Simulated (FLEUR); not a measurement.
```
Collinear magnetic orders of GdMg with FLEUR
1.0
     3.82400    0.00000    0.00000
     0.00000    3.82400    0.00000
     0.00000    0.00000    3.82400
Gd Mg
1 1
Direct
  0.00000 0.00000 0.00000
  0.50000 0.50000 0.50000
# method: PBE with U = 6.7 eV, J = 0.7 eV on Gd f; all-electron FLAPW, Dirac cores, scalar-relativistic bands (and 1 further level or step)
# program: FLEUR MaX-R8.1
# settings of one run: kmax 3.6 1/bohr, gmax 10.8 1/bohr, muffin tin radii Gd: 2.8, Mg: 2.8 bohr, lmax Gd: [10, 8], Mg: [10, 8], hist occupations, smearing width 0.08 eV, mixer Anderson, mixing 0.05, max iterations 130, stop 0.0001 me/bohr³, collinear spin, 6×6×6 k-mesh, double counting FLL, mesh matched on, seeded occupations whole cubic f orbitals, Hund's first rule, starting moments 7 0 μB
# cost: 4 runs, 2.4 min in all on 4 MPI ranks of Intel Xeon Platinum 8559C (Emerald Rapids), shared host (the runs of this entry)
# notes: The run is spin-polarised, with a total moment of 7.82 μB a cell. Only 3 starts were tried; other patterns of signs, canted and longer-period orders were not.
# lowest state found: ferromagnetic (initial ferro +)
# largest site spin moment: 7.36 μB
# next finished state: antiferromagnetic, 7.61 meV a seeded atom higher
# orbital moment on the atom of largest spin, along its spin (spin–orbit run): -0.0315 μB
# spin plus orbital moment: Gd 7.32 μB
```

[Logs and program files are shortened in this print: banners, set-up blocks, solver, clock and traceback lines can be left out without a mark of their own.]

[Logs are printed without paths, hosts, clocks, repeated set-up lines and the standing remarks that a program may print on its own settings, such as how far it seeks lower states.]

[Hosts, paths, dates, database ids (printed as entryN), source tags and the programs' standing remarks are cut or masked in the printed files.]

[Where a cell is said to come from a database of computed structures, the database is the Materials Project.]
